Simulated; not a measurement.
# Ca_Sn (0) in a 72-atom cell of SnO2 (P4_2/mnm), part 2 of 2

Wanted: the geometry of Ca_Sn at charge 0 in SnO2 (P4_2/mnm), and the states that it brings. We take a cell of 72 host atoms with 1 Sn taken out and 1 Ca put in.

Plane-wave PAW DFT, r2SCAN; relaxation and single points of a defect supercell.

So far: The starting structure; Geometry, r2SCAN.

### Step 3. Levels and charges at this geometry

Level of this step: plane-wave PAW DFT, r2SCAN; single point of a neutral defect supercell on the structure relaxed with r2SCAN; PAW set soft_1.

The relaxed structure is kept and the sampling changed to a 2×2×2 shifted mesh. This run also reports how far each state near the gap is spread, and the spin density at the nuclei.

The sampling is now a 2×2×2 shifted mesh.

q0_M2.point/input.yaml reads:

```yaml
crystal:
  checkpoint: "../q0_M2.relax.run"
  host: checkpoint
basis:
  ecutwfc: 500
  xc_grid: 2
hamiltonian:
  xc: r2scan
  pseudopotentials: { kind: paw, paw: { folder: soft_1 } }
kpoints:
  mp_grid: { grid: [2, 2, 2], shift: [0.5, 0.5, 0.5] }
magnetization:
  spin_polarized: true
  initial_magnetization: 2
  spin_locking: { lock_magnetization: hard }
scf:
  occupations: { method: fermi_dirac, width: 0.01 }
  max_iter: 80
output:
  forces: true
  eigenvalues: true
  charged_corrections:
    epsilon: [4.6, 4.6, 4.91]
    static_epsilon: [13.48, 13.48, 10.42]
    defect_position: [0.5, 0.5, 0.666667]
  eigenstates: { localisation: true }
  populations: true
  efg: {}
  band_densities: [{ bands: [v1, v1] }, { bands: [c1, c1] }]
  write_density: true
  write_potential: true
  volumetric_format: npy
checkpoint:
  read: "../q0_M2.relax.run"
  write: "../q0_M2.point.run"
  compress: false
  write_wavefunctions: false
  write_every: 100000
```

The run is started by

```
$ dft run input.yaml --threads 8 --pin off --max-ram 15073MiB --backend cpu --events-out ev --progress --plain --runs-dir out
```

Numbers of over 12 decimals in the logs are rounded to 6 here.

Output:

```text
[...]
crystal.checkpoint: the structure is that of <dir>, a `relax` run, at its step 8: its result, under r2scan at a charge of 0 e; 72 atoms read, 0 with a starting moment; crystal.structure_sha256 for this input is
Sn: output.efg is read without spin–orbit coupling, which moves field gradients at and beside such atoms by some per cent and up to a factor of two; PAW files take it under magnetization.noncollinear and magnetization.spin_orbit
[...]
Crystal: 72 atoms, lattice volume = 869.415 Å³
Basis set: ecut = 500 eV, 22119 PW (Γ), exchange–correlation on 144×144×144 points (8 copies of the dense FFT grid, shifted against one another)
Bands: 383, of which v1, the nominal top of the filled ones, is band 310 counted from 1 (309 counted from 0)
Symmetry: 1 space group operations
[...]
k-points: 4 of 8 (time reversal used)
[...]
Stability of the state it starts from, as read at its close in the collinear treatment: not read, because the mixer in use, unlike msr1, does not test its closes by its own steps (another_mixer); its run was given moments
Starting moments: Σ|m| = 2 μB on 72 of 72 sites; this step starts from the density that it was given
[...]
SCF iter  16: F=-168011.314502 eV  HF=-168011.314502 eV  |F-HF|=4.66e-10  |Δ(HF+E_count)|=  3.49e-10  Δρ=2.93e-7 (↑2.55e-7 ↓2.93e-7)  dr2=1.50e-9  dr2_τ=2.60e-11  dr2_m=4.36e-11  M=2.000 μB ∫|m|=2.319 μB  ethr=2.20e-12  ⟨swp⟩=6.6  Hψ=13966  notcnv=0
SCF 1 converged in 16 iterations: F = -168011.314502 eV  dr2 = 1.50e-9
[...]
this state was not tested for a lower state beside it, because the mixer in use, unlike msr1, does not test its closes by its own steps (another_mixer; see scf.mixing.algorithm and scf.lower_state_search)
SCF converged after 16 iterations
Magnetization: 2.0000 μB (311.0000 up, 309.0000 down)
Absolute magnetization: 2.3208 μB (∫|ρ↑−ρ↓|, with the PAW one-centre terms)
[...]
Per-site moments (μB) at R_I (Å): [(-0.000957676, 0.847805), (-0.000391718, 0.846266), (0.019038, 0.847861), [... 69 left out ...]
Free energy (F): -168011.314502 eV
[...]
Internal energy: -168011.311392 eV  (E = F + TS)
E sigma→0 (E₀):  -168011.312947 eV
Entropy (-TS):   -0.003111 eV (-0.043 meV/atom)
Fermi energy:    8.580423 (↑ 10.170546, ↓ 8.579441) eV
[...]
--- Forces (eV/Å), atoms counted from 1 ---
  atom   1  Sn    -0.00776016    -0.00548128     0.02862703
  atom   2  Sn    -0.00487974    -0.00215403     0.02153229
  [... 15 atoms left out ...]
  atom  18  O     -0.00668250    -0.00636263     0.04151608
  [... 9 atoms left out ...]
  atom  28  O      0.01915825     0.02353515     0.00268688
  [... 5 atoms left out ...]
  atom  34  O     -0.02458933    -0.01522574    -0.00883171
  [... 1 atom left out ...]
  atom  36  O     -0.00671847    -0.00910862    -0.00153699
  [... 8 atoms left out ...]
  atom  45  O      0.02499811     0.01487289     0.00718633
  [... 5 atoms left out ...]
  atom  51  O     -0.01914651    -0.02369268    -0.00058229
  [... 4 atoms left out ...]
  atom  56  Sn     0.03003450     0.02474216     0.01559045
  [... 5 atoms left out ...]
  atom  62  Sn    -0.03326597    -0.02203463    -0.01521167
  [... 5 atoms left out ...]
  atom  68  Ca    -0.00082694    -0.00105187    -0.00032224
  [... 2 atoms left out ...]
  atom  71  O      0.00858428     0.00878445    -0.04439949
  [... 1 atom left out ...]
  max |Σ_I F_I| component: 1.78e-3 eV/Å
--- PAW observables at the nuclei: V_zz in 10²¹ V/m², potentials from the cell's mean, atoms counted from 1 ---
  [... 34 lines on atoms farther from the defect left out ...]
  atom  18  O  V_zz =    +7.044234   η = 0.1691   by run symmetry: allowed
            electrostatic potential = -627.386067 V   contact ρ = 2156.237889 e/Å³   contact ρ_s (e/Å³): all electrons +0.086840, valence +0.267849
  [... 18 lines on atoms farther from the defect left out ...]
  atom  28  O  V_zz =    -7.627291   η = 0.7285   by run symmetry: allowed
[...]
atom  34  O  V_zz =    -7.472346   η = 0.8043   by run symmetry: allowed
[...]
atom  36  O  V_zz =    -9.821284   η = 0.1066   by run symmetry: allowed
[...]
atom  45  O  V_zz =    -7.464235   η = 0.8064   by run symmetry: allowed
[...]
atom  51  O  V_zz =    -7.617102   η = 0.7318   by run symmetry: allowed
[...]
atom  56  Sn V_zz =    +4.696382   η = 0.4802   by run symmetry: allowed
[...]
atom  62  Sn V_zz =    +4.696707   η = 0.4806   by run symmetry: allowed
[...]
atom  68  Ca V_zz =    +3.440391   η = 0.3957   by run symmetry: allowed
[...]
atom  71  O  V_zz =    +7.042868   η = 0.1702   by run symmetry: allowed
[...]
--- Band table (eV; the first three rows and the last of 8) ---
[...]
[... further k-points left out ...]
--- Löwdin populations: 72 sites ---
  site symbol       q [e]    m [muB]
     0     Sn     12.1419    -0.0051
     1     Sn     12.1360    -0.0021
  [... 15 atoms left out ...]
    17      O      6.9191     0.1163
  [... 9 atoms left out ...]
    27      O      6.8540     0.2638
  [... 5 atoms left out ...]
    33      O      6.8583     0.2545
  [... 1 atom left out ...]
    35      O      6.8581     0.0164
  [... 8 atoms left out ...]
    44      O      6.8583     0.2543
  [... 5 atoms left out ...]
    50      O      6.8542     0.2634
  [... 4 atoms left out ...]
    55     Sn     12.1423    -0.0183
  [... 5 atoms left out ...]
    61     Sn     12.1423    -0.0183
  [... 5 atoms left out ...]
    67     Ca      8.2320    -0.0029
  [... 2 atoms left out ...]
    70      O      6.9191     0.1163
  [... 1 atom left out ...]
  spilling = 0.005249 (of n_electrons = 620.000000)
--- Band densities, each state counted as filled ---
  window                                       electrons  max residual (eV)  cut levels
  bands: [v1, v1]                    1.000000 + 1.000000             2.5e-7           0
  bands: [c1, c1]                    1.000000 + 1.000000             2.3e-4           0
```

Wall time 6.3 min (8 threads of Arm Neoverse V1, shared host); peak memory 11 GiB.

Under r2SCAN at a 2×2×2 shifted mesh the largest force component on this structure is 0.04 eV/Å.

From eigenstates.tsv, first k-point; energies on the run's zero. The participation number counts the atoms that a state is spread over, of 72; bands count from 0.

```
spin  band  energy (eV)  occupation  participation  largest share on  share
down   303        8.273        1.00           19.7               O71   0.12
down   304        8.284        1.00           24.6               O18   0.11
down   305        8.349        1.00           31.6               O45   0.07
down   306        8.392        1.00           16.5               O51   0.11
down   307        8.514        1.00            9.4               O18   0.22
down   308        8.533        0.99           15.1               O45   0.12
down   309        8.619        0.02           12.5               O28   0.13
down   310        8.807        0.00           22.1               O28   0.09
down   311       11.839        0.00           68.0               Sn1   0.02
down   312       13.248        0.00           46.6              Sn50   0.04
down   313       13.461        0.00           50.4              Sn61   0.04
  up   305        8.145        1.00           32.8               O40   0.05
  up   306        8.197        1.00           17.8               O18   0.14
  up   307        8.209        1.00           22.7               O71   0.11
  up   308        8.221        1.00           31.2               O18   0.07
  up   309        8.253        1.00           29.0               O18   0.09
  up   310        8.534        1.00           46.6               O10   0.03
  up   311       11.806        0.00           67.9               Sn1   0.02
  up   312       13.216        0.00           46.6              Sn50   0.04
  up   313       13.428        0.00           50.3              Sn61   0.04
  up   314       13.534        0.00           59.2               Sn7   0.03
  up   315       13.969        0.00           57.8              Sn25   0.03
```

Under r2SCAN at the first k-point of a 2×2×2 shifted mesh, the highest filled state is spin up, spread over 47 of 72 atoms, and the lowest empty one, 0.09 eV above it, is spin down, spread over 12 of 72 atoms.

Valence electrons by atom (Löwdin), nearest atoms first, with the excess over far atoms of the same element, which can also hold differences between inequivalent host sites (the log counts sites from 0):

```
atom  distance from the centre (Å)  electrons  excess
Ca68                          0.01      8.232       -
 O71                          2.18      6.919   0.061
 O18                          2.19      6.919   0.061
 O34                          2.24      6.858   0.000
 O51                          2.24      6.854  -0.004
 O28                          2.25      6.854  -0.004
 O45                          2.26      6.858   0.000
Sn56                          3.22     12.142   0.003
```

The largest moments in the atoms' spheres: O28 0.22, O51 0.22, O34 0.22, O45 0.22, O18 0.10, O71 0.10 μB.

Contact couplings A = (2/3) μ0 ge μB gN μN ρs / (2S h), for each element's most abundant magnetic isotope:

```
atom  isotope  distance from the centre (Å)  contact spin density (e/Å³)  A (MHz)
Sn62    119Sn                          3.23                       -0.789     98.0
Sn56    119Sn                          3.22                       -0.789     98.0
Sn25    119Sn                          3.75                       -0.513     63.7
Sn49    119Sn                          3.76                       -0.513     63.7
Sn31    119Sn                          3.75                       -0.503     62.4
Sn43    119Sn                          3.76                       -0.502     62.4
 Sn1    119Sn                          5.85                       -0.364     45.2
Sn55    119Sn                          5.86                       -0.364     45.1
 Sn7    119Sn                          3.76                       -0.357     44.3
Sn67    119Sn                          3.75                       -0.357     44.3
```

Spin density in the ab plane at fractional z = 0.667, through the centre, with atoms of Sn and O and Ca within 0.45 Å of it.

Ten even steps from '_' (0.00 e/Å³) to '@' (0.21 e/Å³), each cell a mean:
```
______________________________________________________
______________________________________________________
__________________..________________________..________
__________________....________________________..______
____________________..________________________________
______________________________________________________
________________________________..==::________________
______..________________________--@@++::______________
________....______________________::@@++..____________
____________________________________::..______________
______________________________________________________
______________________________________________________
______________________________________________________
______________________________________________________
______________..++--________________________..________
______________::%%##==..____________________....______
________________..##**..______________________________
__________________....________________________________
______________________________________________________
______..__________________________..__________________
________..__________________________..________________
______________________________________________________
______________________________________________________
______________________________________________________
```
Columns run along a (9.5 Å), rows up along b (9.5 Å). Atoms in or near the plane, at fractional coordinates: Sn at (0.00, 0.00), O at (0.15, 0.15), O at (0.34, 0.34), Sn at (0.00, 0.50), O at (0.15, 0.65), O at (0.35, 0.85), Sn at (0.50, 0.00), O at (0.65, 0.15), O at (0.85, 0.35), Ca at (0.50, 0.50), O at (0.66, 0.66), O at (0.85, 0.85).

Valence density in the ab plane at fractional z = 0.667, through the centre, with atoms of Sn and O and Ca within 0.45 Å of it. It is the smooth field of the valence electrons, not physical close to the nuclei.

Ten even steps from '_' (0 e/Å³) to '@' (11 e/Å³), each cell a mean:
```
##==..__________________==##**::__________________::**
::..____________________..::..________________..____..
________________::--::..__________________..--==::____
________________--**==..__________________..++**--____
________________..--::______________________::::..____
______________________________________________________
________..________________________..::..______________
____..--++--____________________..++++::______________
____..--**--____________________..==++::______________
______..::..______________________....________________
==::____________________..--::..__________________..--
@@++..__________________--++==::__________________::##
##==..__________________::====..__________________::**
::..______________________....______________________..
________________..--..____________________..----..____
______________..==**--____________________..++**::____
________________::==::____________________..::--..____
______________________________________________________
________..________________________....________________
____..--++::____________________::++==..______________
____..==**--____________________::++++..______________
______..::..____________________......________________
==::____________________::==--..__________________..--
@@++..________________..++@@%%--__________________::##
```
Columns run along a (9.5 Å), rows up along b (9.5 Å). Atoms in or near the plane, at fractional coordinates: Sn at (0.00, 0.00), O at (0.15, 0.15), O at (0.34, 0.34), Sn at (0.00, 0.50), O at (0.15, 0.65), O at (0.35, 0.85), Sn at (0.50, 0.00), O at (0.65, 0.15), O at (0.85, 0.35), Ca at (0.50, 0.50), O at (0.66, 0.66), O at (0.85, 0.85).

Electrostatic potential energy in the ab plane at fractional z = 0.667, through the centre, with atoms of Sn and O and Ca within 0.45 Å of it. With pseudopotentials it is smooth inside the atoms' cores, unlike the true potential.

Ten even steps from '0' (-31 eV) to '9' (16 eV), each cell a mean:
```
953799999973497358999998537
225899999776322478999986642
678999984126766789999710377
999999971005999999999500279
999999883137999999998732599
999998888899999999988888999
999756889999999984368899999
997101799999999950028999999
886101799999989951038999988
357536999998766786689999864
534799999986200479999998624
963699999984000168999998539
953799999985000278999998537
225899999987523689999987742
678999984248878899999611476
899999960017999999998400289
999999971038999999998622599
999998887789999999988888999
999767889999999985588899999
996102799999999830048999999
885002799998888830049999988
356336999987534664489999864
534799999974254268999998624
963799999973699348999998539
```
Columns run along a (9.5 Å; values clipped at the 3rd and 97th percentile), rows up along b (9.5 Å). Atoms in or near the plane, at fractional coordinates: Sn at (0.00, 0.00), O at (0.15, 0.15), O at (0.34, 0.34), Sn at (0.00, 0.50), O at (0.15, 0.65), O at (0.35, 0.85), Sn at (0.50, 0.00), O at (0.65, 0.15), O at (0.85, 0.35), Ca at (0.50, 0.50), O at (0.66, 0.66), O at (0.85, 0.85).

From the caveats of place-levels on the r2SCAN run of this state at a 2×2×2 shifted mesh, each cut to its opening words:

- charge 0 (2 μB): flagged: stability check not made

### Step 4. Results

```json
{
 "charge": "0",
 "total moment": "2.00 μB, locked in the input",
 "energy gained in the first finished relaxation of this state as set up": "3.05 eV, from the randomly displaced start",
 "largest displacement from the ideal sites": "0.19 Å",
 "neighbours of Ca68": "O 2.19, O 2.19, O 2.25, O 2.25, O 2.25, O 2.25 Å",
 "move of Ca68 off its site": "0.00 Å",
 "highest filled state at the first k-point": "spin up, spread over 47 of 72 atoms",
 "lowest empty state at the first k-point": "0.09 eV above it, spin down, spread over 12 of 72 atoms",
 "largest moment in an atom's sphere": "0.22 μB on O28; 3 others come within a tenth of that"
}
```

**Reading.** At charge 0 the cell relaxes by 3.05 eV from its start (a figure that depends in part on that start) in its first finished relaxation; after the last one (r2SCAN) atoms stand up to 0.19 Å from the ideal sites; at the first k-point the highest filled state is spread over 47 of 72 atoms and the lowest empty one lies 0.09 eV above it. place-levels (r2SCAN) holds charge 0 at 0 μB (lowest) and 2 μB (0.01 eV over the lowest), and puts (0/−1) at 0.02 eV above the valence top, with a gap of 1.80 eV. The energy fell by 3.049 eV from the randomly displaced start; against the sites as typed, O28 ends farthest off, by 0.19 Å, once the mean shift is taken out. Under r2SCAN the spin or a carrier reads as spread out; as far as it is, those hyperfine couplings shrink as the cell grows and aren't those of a centre alone. Keep in mind: r2SCAN makes the gap too small and tends to spread out bound carriers; spin–orbit coupling, which can matter with heavy atoms, is left out.

[Logs are printed without paths, hosts, clocks, repeated set-up lines and the standing remarks that a program may print on its own settings, such as how far it seeks lower states.]

[Hosts, paths, dates, database ids (printed as entryN), source tags and the programs' standing remarks are cut or masked in the printed files.]

[A defect's name tells the site on which it was built; relaxed atoms can leave that site.]

[For some hosts the program warned that the k-mesh of the response run may be too coarse for force constants and the static dielectric constant; such warnings are not shown here.]
